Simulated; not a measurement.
## In2O3 (R-3c): G0W0 on DFT+U starts

How do the start's gap and the G0W0 gap of In2O3 (R-3c) follow the U on In d?

Program: an electronic-structure code. Level of theory: G0W0 on a series of starts, plane waves, PAW. Results are calculated unless marked as measured.

**Experimental background.**

- Gap 3.08 eV: optical gap from linear extrapolation of the absorption edge; UV-visible absorption, Tauc-type extrapolation; powder (hydrothermally grown microspheres, annealed at 400 C) (“Fabrication and performance enhancement of an In2O3/BiVO4 heterojunction for N-butanol gas sensing applications”, 2024, pmc:11650617).

## (1) The starting structure

Symmetry: R-3c, No. 167, trigonal system. Conventional cell: a = 5.487 Å, b = 5.487 Å, c = 14.510 Å, α = 90.00°, β = 90.00°, γ = 120.00°. Nearest to In lie 6 O at 2.12 to 2.26 Å. O has 4 In at 2.12 to 2.26 Å nearest. Farther neighbours and most contacts between anions are not listed.

The cell and positions come from the Crystallography Open Database and are kept as given unless a step says otherwise. This is not the form that In2O3 usually takes at ambient conditions. The default PAW set here is soft_2. Its files were made with PBE.

## (2) Start LDA

G0W0 replaces the xc potential by the self-energy, built once from these orbitals. Only a window of levels is corrected, while the sums run over the empty bands that the input names.

This step: G0W0 on LDA, plane waves, PAW.

File input.yaml:

```yaml
crystal:
  lattice:
    - [2.7435, 1.5839604635, 4.8366666667]
    - [-2.7435, 1.5839604635, 4.8366666667]
    - [0.0, -3.167920927, 4.8366666667]
  atoms:
    - { symbol: In, position: [0.35731, 0.35731, 0.35731] }
    - { symbol: In, position: [0.14269, 0.14269, 0.14269] }
    - { symbol: In, position: [0.64269, 0.64269, 0.64269] }
    - { symbol: In, position: [0.85731, 0.85731, 0.85731] }
    - { symbol: O, position: [0.548, 0.952, 0.25] }
    - { symbol: O, position: [0.25, 0.548, 0.952] }
    - { symbol: O, position: [0.952, 0.25, 0.548] }
    - { symbol: O, position: [0.452, 0.048, 0.75] }
    - { symbol: O, position: [0.75, 0.452, 0.048] }
    - { symbol: O, position: [0.048, 0.75, 0.452] }
kpoints:
  mp_grid: { grid: [4, 4, 4] }
hamiltonian:
  xc: lda
scf:
  occupations: { method: fixed }
gw:
  n_empty_bands: 526
  ecut_chi: 150.0
  qp_bands: [v3, c3]
  qp_kpoints: band_edges
  screening: { model: contour_deformation }
```

Command:

```bash
$ dft run input.yaml --threads 3 --pin off --max-ram 92160MiB --backend cuda --events-out ev --progress --plain --runs-dir out --devices 1 --max-vram 13GiB  # rebuilt from the run's record
```

Numbers of over 12 decimals in the logs are rounded to 6 here.

Log:

```text
GPUs: using 1 of 1 available (devices: 1).
Engine: dft, x86_64-unknown-linux-gnu
Pseudopotentials: kind: paw
Pseudopotential: In, paw, valence charge 13, recommended cutoff 420 eV (normal), In.paw
Pseudopotential: O, paw, valence charge 6, recommended cutoff 420 eV (normal), O.paw
Functional definition: SPW92
  exchange = slater_x
  correlation = pw_c
device memory: the entry about to start is reckoned to put 2.8 GiB on a device that reports 37.8 GiB free (of which the cap on the GPU budget leaves the run 13.0 GiB)
GPU FFT provider: cuFFT
GPU libraries: cuBLAS 13.8.2, cuFFT 12.4.0, cuSOLVER 12.3.4
Crystal: 10 atoms, lattice volume = 126.109 Å³
Basis set: ecut = 420 eV, 2453 PW (Γ)
Bands: 54, of which v1, the nominal top of the filled ones, is band 44 counted from 1 (43 counted from 0)
Symmetry: 12 space group operations
Space group: R-3c (ITA 167), of the structure as read, at distance tolerance 5.0e-5 Å
k-points: 13 of 64
Non-local potential: In, projectors of the file, l = 0: 2, l = 1: 2, l = 2: 2, l = 3: 2
Non-local potential: O, projectors of the file, l = 0: 2, l = 1: 2, l = 2: 1
PAW form: soft (Blöchl's): semilocal exchange-correlation on the pseudo side does not see the compensation charge
PAW frozen core: In, regenerated for the run's functional, and the local potential with it (the file was generated under x = pbe(κ = 0.804, μ = 0.219515), c = pbe(β = 0.066725))
PAW frozen core: O, regenerated for the run's functional, and the local potential with it (the file was generated under x = pbe(κ = 0.804, μ = 0.219515), c = pbe(β = 0.066725))
PAW one-centre angular grid: In, 590 points (default); XC on 64 Gauss nodes
PAW one-centre angular grid: O, 110 points (default); XC on 64 Gauss nodes
Initial density: superposition of atomic densities (neutral atoms: chi_scale 0, normalization atom), corrected by the library's trained network
Initial wavefunctions: pseudopotential atomic-orbital guess
GPU buffer pool allocated for 64000 grid points (all kernels)
GPU transforms: local potential and band sums: pruned to the plane-wave sphere, on 40×40×40
Functional: x = slater, c = lda
SCF iter   1: F=—  HF=-25161.458859 eV  |F-HF|=—  |Δ(HF+E_count)|=         —  Δρ=1.99e-2  dr2=4.21e-1  ethr=1.77e-3  ⟨swp⟩=4.9  Hψ=2474  notcnv=0  defer=100
preconditioner: auto → Resta (q_TF=auto, 2.569 Å⁻¹)  ε∞=4.7  [insulator: Δε(μ)=0.997 eV  Ē_g=16.051 eV  n_scr=32 (ndim 8)  ℏωp=31.0 eV  f_vac=0.019  ε∞_Penn≈4.7]
SCF iter   2: F=—  HF=-25161.342449 eV  |F-HF|=—  |Δ(HF+E_count)|=   1.16e-1  Δρ=5.36e-3  dr2=1.57e-2  ethr=4.78e-4  ⟨swp⟩=2.2  Hψ=1102  notcnv=0  defer=101
SCF iter   3: F=—  HF=-25161.337007 eV  |F-HF|=—  |Δ(HF+E_count)|=   5.44e-3  Δρ=2.13e-3  dr2=3.66e-3  ethr=1.78e-5  ⟨swp⟩=2.0  Hψ=1155  notcnv=0  defer=104
SCF iter   4: F=—  HF=-25161.335790 eV  |F-HF|=—  |Δ(HF+E_count)|=   1.22e-3  Δρ=4.63e-4  dr2=1.81e-4  ethr=4.16e-6  ⟨swp⟩=3.0  Hψ=1187  notcnv=0  defer=104
SCF iter   5: F=—  HF=-25161.335769 eV  |F-HF|=—  |Δ(HF+E_count)|=   2.10e-5  Δρ=7.57e-5  dr2=6.99e-6  ethr=2.05e-7  ⟨swp⟩=1.0  Hψ=638  notcnv=0  defer=64
SCF iter   6: F=—  HF=-25161.335771 eV  |F-HF|=—  |Δ(HF+E_count)|=   1.31e-6  Δρ=1.34e-5  dr2=2.98e-7  ethr=7.95e-9  ⟨swp⟩=2.5  Hψ=1065  notcnv=0  defer=64
SCF iter   7: F=-25161.335771 eV  HF=-25161.335771 eV  |F-HF|=2.91e-10  |Δ(HF+E_count)|=   9.53e-9  Δρ=2.33e-6  dr2=7.72e-9  ethr=1.14e-10  ⟨swp⟩=9.2  Hψ=2435  notcnv=0
SCF 1 converged in 7 iterations: F = -25161.335771 eV  dr2 = 7.72e-9
[...]
device memory: the entry about to start is reckoned to put 3.6 GiB (of the 3.6 GiB reckoned in all, the device holds 0.1 GiB already) on a device that reports 37.7 GiB free (of which the cap on the GPU budget leaves the run 13.0 GiB)
NSCF: frozen V_eff on 13 k-points
[...]
device memory: the entry about to start is reckoned to put 5.3 GiB on a device that reports 37.8 GiB free (of which the cap on the GPU budget leaves the run 13.0 GiB)
NSCF: frozen V_eff on 13 k-points
G₀W₀ screening: q 1/13
[... further progress lines ...]
device memory: the entry about to start is reckoned to put 0.8 GiB on a device that reports 35.7 GiB free (of which the cap on the GPU budget leaves the run 13.0 GiB)
NSCF: frozen V_eff on 1 k-points
device memory: the entry about to start is reckoned to put 0.8 GiB on a device that reports 35.7 GiB free (of which the cap on the GPU budget leaves the run 13.0 GiB)
NSCF: frozen V_eff on 1 k-points
device memory: the entry about to start is reckoned to put 0.8 GiB on a device that reports 35.7 GiB free (of which the cap on the GPU budget leaves the run 13.0 GiB)
NSCF: frozen V_eff on 1 k-points
SCF converged after 7 iterations
Free energy (F): -25161.335771 eV
Harris-Foulkes:  -25161.335771 eV  (|F-HF|=2.91e-10)
Internal energy: -25161.335771 eV  (E = F + TS)
E sigma→0 (E₀):  -25161.335771 eV
Fermi energy:    8.582943 eV
--- Per-component energies (eV) ---
  E_band       = 10.471173
  E_kinetic    = 2029.148682
  E_local      = -5865.990734  (includes V_loc(G=0)·N_el)
  E_nonlocal   = 1796.950456
  E_hartree    = 2238.408411
  E_xc         = -1282.291976
  E_vxc        = -956.594413  (∫ρ·V_xc dr)
  E_paw        = -16968.185707  (= ΣΔE_a)
  E_vpaw       = -1469.873665  (= ΣTr[D̂ρ^β])
  E_aug_tail   = 0.014791  (compensation charges beyond the density's cutoff)
  E_ewald      = -7111.109369
  E_core_change = 1.719675  (= ΣΔE_core)
  E_smearing   = -0.000000  (= −TS)
  E_closure    = -0.000000  (closes the sum)
  Σ components = -25161.335771   (vs F -25161.335771, Δ=0.00e0)
--- Band table (eV; the first three rows and the last of 13) ---
  k-point 0: bands = [... 40 lower, 8.3119, 8.3119, 8.5433, 8.5433, 9.7670, 13.9976, 14.6637, 15.7476, ... 6 higher]
  k-point 1: bands = [... 40 lower, 8.1759, 8.1848, 8.4155, 8.5829, 11.3606, 14.4073, 14.5204, 15.1499, ... 6 higher]
  k-point 2: bands = [... 40 lower, 7.8119, 7.8119, 8.5250, 8.5250, 13.4488, 13.4488, 14.3145, 14.3145, ... 6 higher]
  k-point 12: bands = [... 40 lower, 8.3946, 8.3946, 8.3946, 8.3946, 12.8990, 12.8990, 15.5984, 15.5984, ... 6 higher]
--- G₀W₀: contour deformation, 7 samples at zero and on the imaginary axis and 3 off it, 64 q-points, 526 empty bands' worth ---
  eigenvalues of the whole cell's RPA ε∞ on this k-mesh (on a slab, of 1 + 4πα/V) = 5.2001, 5.3359, 5.3359; static W/v taken at q = 0 is 0.188963
  bands read: the sum over 570 bands ends inside a degenerate multiplet in 1 slot, whose members it reads at an even weight; the widest, k=0: bands 570 to 571 (counted from 1) at 1/2 each
  gw.qp_kpoints: band_edges: 13 of 13 stored k-points solved, in 1 pass; an edge of the gap read off the rows below is read off those points alone
  `?` marks the rows in doubt; gw_qp.tsv's column doubts and the gw_qp event give each row's grounds
    ik  band        ε_KS         Σx   Σc(E_QP)       V_xc       Z   E_QP_lin       E_QP  E_QP is
     0    42      8.3119   -26.5037     4.4999   -21.4888  0.7336     7.7903     7.7968  root
     0    43      8.5433   -27.5356     4.2822   -22.7339  0.7411     8.0178     8.0239  root
     0    44      8.5433   -27.5356     4.2822   -22.7339  0.7411     8.0178     8.0239  root
     0    45      9.7670   -12.6718    -3.3749   -16.7627  0.8122    10.4911    10.4830  root
     0    46     13.9976    -9.3757    -4.5320   -14.8914  0.8051    15.0069    14.9813  root
     0    47     14.6637   -13.1481    -4.7567   -19.1819  0.7848    15.9813    15.9408  root
     1    42      8.1848   -26.8650     4.2813   -22.0560  0.7389     7.6504     7.6571  root
     1    43      8.4155   -26.6406     4.5929   -21.5208  0.7324     7.8818     7.8886  root
     1    44      8.5829   -26.8463     4.5691   -21.7580  0.7336     8.0573     8.0638  root
     1    45     11.3606   -14.5901    -3.0481   -18.4499  0.7914    12.1846    12.1723  root
     1    46     14.4073   -12.6673    -4.6811   -18.5312  0.7900    15.6516    15.5900  root
     1    47     14.5204   -11.5653    -4.6257   -17.3058  0.7860    15.6792    15.6352  root
     2    42      7.8119   -26.2554     4.3934   -21.3330  0.7333     7.2755     7.2830  root
     2    43      8.5250   -26.8576     4.5499   -21.7827  0.7341     7.9933     7.9999  root
[...]
6    47     14.9227   -13.7884    -4.8215   -19.8220  0.7667    16.2149    16.1348  root ?
[...]
10    47     14.9430   -13.4575    -4.8362   -19.5076  0.7732    16.2406    16.1569  root ?
[...]
12    43      8.3946   -26.8800     4.4487   -21.9071  0.7355     7.8638     7.8704  root
    12    44      8.3946   -26.8800     4.4487   -21.9071  0.7355     7.8638     7.8704  root
    12    45     12.8990   -13.4434    -3.7698   -18.1731  0.7859    13.8844    13.8590  root
    12    46     12.8990   -13.4434    -3.7698   -18.1731  0.7859    13.8844    13.8590  root
    12    47     15.5984   -13.3819    -5.1497   -19.8692  0.7671    16.9848    16.9360  root
```

Elapsed: 2 min, on 1 × NVIDIA H100 80GB HBM3 (shared by 6 runs) with 3 threads of AMD EPYC 7R13 (Zen 3), shared host; peak memory 2.3 GiB; 3.6 min of CPU time.

This step gave:

| Property | Result |
| --- | --- |
| bands summed | 570 |
| RPA ε∞ on this mesh (eigenvalues) | 5.200, 5.336, 5.336 |
| plane waves in the screening matrix | 543 |
| q-points in the mesh | 64 |
| G0W0 gap on the mesh | 2.419 eV |
| k of the valence top | 0, 0, 0.25 |
| k of the conduction bottom | 0, 0, 0 |
| starting gap on the mesh | 1.184 eV |
| Z at the valence top | 0.7336 |
| Z at the conduction bottom | 0.8122 |
| least direct G0W0 gap on the computed points | 2.459 eV |

The gap on the mesh goes from 1.18 eV to 2.42 eV, a correction of +1.24 eV. Between the two edge states, bare exchange in place of the xc potential would open the gap by 9.18 eV, and correlation takes back 7.94 eV.

## (3) Start LDA+U(In-d,3)

A Hubbard term shifts the chosen shell in the start, and with it the screening and the orbitals.

This step: G0W0 on LDA+U, plane waves, PAW.

Changes to input.yaml since step 2:

```diff
@@ -20,2 +20,3 @@
   xc: lda
+  hubbard: { sites: [{ species: In, l: d, u_eff: 3.0 }] }
 scf:
```

Log:

```text
In: projections on atomic orbitals take those of the free atom [Kr] 4d10 5s2 5p1, of charge +0.00 (hamiltonian.pseudopotentials.projection_atoms); the dataset's partial waves leave at most 3.8e-6 of an orbital's norm unspanned inside its sphere
O: projections on atomic orbitals take those of the free atom [He] 2s2 2p4, of charge +0.00 (hamiltonian.pseudopotentials.projection_atoms); the dataset's partial waves leave at most 1.9e-8 of an orbital's norm unspanned inside its sphere
GPUs: using 1 of 1 available (devices: 1).
[...]
GPU FFT provider: cuFFT
GPU libraries: cuBLAS 13.8.2, cuFFT 12.4.0, cuSOLVER 12.3.4
Crystal: 10 atoms, lattice volume = 126.109 Å³
Basis set: ecut = 420 eV, 2453 PW (Γ)
Bands: 54, of which v1, the nominal top of the filled ones, is band 44 counted from 1 (43 counted from 0)
Symmetry: 12 space group operations
[...]
k-points: 13 of 64
[...]
GPU buffer pool allocated for 64000 grid points (all kernels)
[...]
Occupation matrices written to <dir>
[...]
0    42      8.2777   -26.3374     4.5000   -21.3476  0.7333     7.7822     7.7879  root
     0    43      8.4790   -27.2752     4.2714   -22.5372  0.7406     8.0075     8.0124  root
     0    44      8.4790   -27.2752     4.2714   -22.5372  0.7406     8.0075     8.0124  root
     0    45      9.7696   -12.6568    -3.3726   -16.7563  0.8130    10.5048    10.4965  root
     0    46     13.9989    -9.3622    -4.5242   -14.8826  0.8058    15.0205    14.9950  root
     0    47     14.6685   -13.1417    -4.7826   -19.1786  0.7857    16.0005    15.9228  root
     1    42      8.1313   -26.5557     4.5116   -21.5337  0.7334     7.6145     7.6209  root
     1    43      8.3839   -26.4794     4.5906   -21.3839  0.7323     7.8728     7.8790  root
[...]
12    44      8.3519   -26.6883     4.4435   -21.7536  0.7352     7.8552     7.8608  root
    12    45     12.8998   -13.4209    -3.7666   -18.1597  0.7866    13.8973    13.8719  root
    12    46     12.8998   -13.4209    -3.7666   -18.1597  0.7866    13.8973    13.8719  root
    12    47     15.6029   -13.3788    -5.1398   -19.8677  0.7680    17.0039    16.9520  root
[key lines of the parts left out:]
SCF converged after 8 iterations
Free energy (F): -25161.258795 eV
Fermi energy:    8.549262 eV
```

The job ended after 1.9 min (1 × NVIDIA H100 80GB HBM3 (shared by 6 runs) with 3 threads; peak memory 2.3 GiB).

This step gave:

```yaml
bands_summed: 570
rpa_eps_infinity_on_this_mesh_eigenvalues: 5.151, 5.284, 5.284
plane_waves_in_the_screening_matrix: 543
q_points_in_the_mesh: 64
g0w0_gap_on_the_mesh: 2.442 eV
k_of_the_valence_top: 0, 0, 0.25
k_of_the_conduction_bottom: 0, 0, 0
starting_gap_on_the_mesh: 1.220 eV
z_at_the_valence_top: 0.7336
z_at_the_conduction_bottom: 0.8130
least_direct_g0w0_gap_on_the_computed_points: 2.484 eV
```

Against the run with 4×4×4 mesh, 526 empty bands, screening to 150 eV on LDA, the gap moves by +0.02 eV, while the start moved by +0.04 eV.

## (4) Start LDA+U(In-d,4)

Changes to input.yaml since step 3:

```diff
@@ -20,3 +20,3 @@
   xc: lda
-  hubbard: { sites: [{ species: In, l: d, u_eff: 3.0 }] }
+  hubbard: { sites: [{ species: In, l: d, u_eff: 4.0 }] }
 scf:
```

Log:

```text
[...]
GPUs: using 1 of 1 available (devices: 1).
[...]
GPU FFT provider: cuFFT
GPU libraries: cuBLAS 13.8.2, cuFFT 12.4.0, cuSOLVER 12.3.4
Crystal: 10 atoms, lattice volume = 126.109 Å³
Basis set: ecut = 420 eV, 2453 PW (Γ)
Bands: 54, of which v1, the nominal top of the filled ones, is band 44 counted from 1 (43 counted from 0)
Symmetry: 12 space group operations
[...]
k-points: 13 of 64
[...]
12    43      8.3399   -26.6360     4.4428   -21.7096  0.7351     7.8508     7.8563  root
    12    44      8.3399   -26.6360     4.4428   -21.7096  0.7351     7.8508     7.8563  root
    12    45     12.9000   -13.4143    -3.7655   -18.1556  0.7869    13.9014    13.8758  root
    12    46     12.9000   -13.4143    -3.7655   -18.1556  0.7869    13.9014    13.8758  root
    12    47     15.6043   -13.3779    -5.1398   -19.8673  0.7683    17.0099    16.9538  root ?
[key lines of the parts left out:]
SCF converged after 8 iterations
Free energy (F): -25161.235250 eV
Fermi energy:    8.539679 eV
```

It took 88 s on 1 × NVIDIA H100 80GB HBM3 (shared by 6 runs) with 3 threads; peak memory 2.3 GiB; 2.3 min of CPU time.

Numbers from this step:

| Item | Value |
| --- | --- |
| bands summed | 570 |
| RPA ε∞ on this mesh (eigenvalues) | 5.137, 5.269, 5.269 |
| plane waves in the screening matrix | 543 |
| G0W0 gap on the mesh | 2.451 eV |
| k of the valence top | 0, 0, 0.25 |
| k of the conduction bottom | 0, 0, 0 |
| starting gap on the mesh | 1.231 eV |
| least direct G0W0 gap on the computed points | 2.494 eV |

Against the run with 4×4×4 mesh, 526 empty bands, screening to 150 eV on LDA+U(In-d,3), the gap moves by +0.008 eV.

## (5) Start LDA+U(In-d,10)

Changes to input.yaml since step 4:

```diff
@@ -20,3 +20,3 @@
   xc: lda
-  hubbard: { sites: [{ species: In, l: d, u_eff: 4.0 }] }
+  hubbard: { sites: [{ species: In, l: d, u_eff: 10.0 }] }
 scf:
```

Log:

```text
[...]
GPUs: using 1 of 1 available (devices: 1).
[...]
GPU FFT provider: cuFFT
GPU libraries: cuBLAS 13.8.2, cuFFT 12.4.0, cuSOLVER 12.3.4
Crystal: 10 atoms, lattice volume = 126.109 Å³
Basis set: ecut = 420 eV, 2453 PW (Γ)
Bands: 54, of which v1, the nominal top of the filled ones, is band 44 counted from 1 (43 counted from 0)
Symmetry: 12 space group operations
[...]
k-points: 13 of 64
[...]
1    43      8.3346   -26.2521     4.5894   -21.1746  0.7321     7.8408     7.8465  root
[...]
12    44      8.2834   -26.4043     4.4436   -21.5007  0.7347     7.8185     7.8234  root
    12    45     12.9013   -13.3816    -3.7586   -18.1350  0.7878    13.9221    13.8961  root
    12    46     12.9013   -13.3816    -3.7586   -18.1350  0.7878    13.9221    13.8961  root
    12    47     15.6114   -13.3734    -5.1536   -19.8649  0.7695    17.0415    16.9492  root
[key lines of the parts left out:]
SCF converged after 8 iterations
Free energy (F): -25161.111937 eV
Fermi energy:    8.494377 eV
```

Wall time 96 s (1 × NVIDIA H100 80GB HBM3 (shared by 6 runs) with 3 threads); peak memory 2.3 GiB.

Numbers from this step:

| Quantity | Value |
| --- | --- |
| bands summed | 570 |
| RPA ε∞ on this mesh (eigenvalues) | 5.067, 5.194, 5.194 |
| plane waves in the screening matrix | 543 |
| G0W0 gap on the mesh | 2.502 eV |
| k of the valence top | 0, 0, 0.25 |
| k of the conduction bottom | 0, 0, 0 |
| starting gap on the mesh | 1.280 eV |
| least direct G0W0 gap on the computed points | 2.561 eV |

Against the run with 4×4×4 mesh, 526 empty bands, screening to 150 eV on LDA+U(In-d,4), the gap moves by +0.05 eV, while the start moved by +0.05 eV.

## (6) The series

All with 4×4×4 mesh, 526 empty bands, screening to 150 eV. Times are wall times on 1 × NVIDIA H100 80GB HBM3 (shared by 6 runs) with 3 threads of AMD EPYC 7R13 (Zen 3), shared host, good to a factor of about two.

```tsv
U on In d (eV)	starting gap (eV)	G0W0 gap (eV)	shift (eV)	mean RPA ε∞	time
0	1.18	2.42	+1.24	5.29	2 min
3	1.22	2.44	+1.22	5.24	1.9 min
4	1.23	2.45	+1.22	5.23	88 s
10	1.28	2.50	+1.22	5.15	96 s
```

## (7) Outcome

```yaml
lda: start 1.18 eV, G0W0 2.42 eV
lda_u_in_d_3: start 1.22 eV, G0W0 2.44 eV
lda_u_in_d_4: start 1.23 eV, G0W0 2.45 eV
lda_u_in_d_10: start 1.28 eV, G0W0 2.50 eV
known_limits: not at the basis limit; no spin-orbit coupling
```

In words: From 0 to 10 eV the starting gap changes by +0.10 eV and the G0W0 gap by +0.08 eV, while the mean ε∞ goes from 5.29 to 5.15. The correction stays positive over the whole series, so no start here reproduces itself. Against experiment, by G0W0@LDA: the gap of 2.42 eV lies −0.66 eV from the measured 3.08 eV (optical, 2024). An exciton line or allowed optical edge lies below the quasiparticle gap by the binding energy; a forbidden edge can push the onset above it. The fundamental gap at the top of the series is 2.50 eV. These are gaps on a coarse mesh. The calculation has static nuclei and no excitons; a measured gap holds zero-point and thermal motion, which mostly lowers it. Against the values above the computed gap that would widen the miss. Too strong a screening could explain it: the start's gap is only 1.18 eV, and one shot does not repair that. Bands and cutoff are finite, so the gap is not at the basis limit. The miss can reach some tenths of an eV and take either sign; the mesh is an error of its own. The many-body steps are scalar-relativistic: spin-orbit coupling is not in them.

[Paths, hosts, dates, memory and timing lines, banners, echoed tables and standing remarks are left out of the program output.]

[Logs are printed without paths, hosts, clocks, repeated set-up lines and the standing remarks that a program may print on its own settings, such as how far it seeks lower states.]

[Runs of the session that timed out or met a known fault of the program may be left out.]

[Cells called generated may have been cut or substituted from an entry of the Crystallography Open Database or the Materials Project.]

[Hosts, paths, dates, database ids (printed as entryN), source tags and the programs' standing remarks are cut or masked in the printed files.]
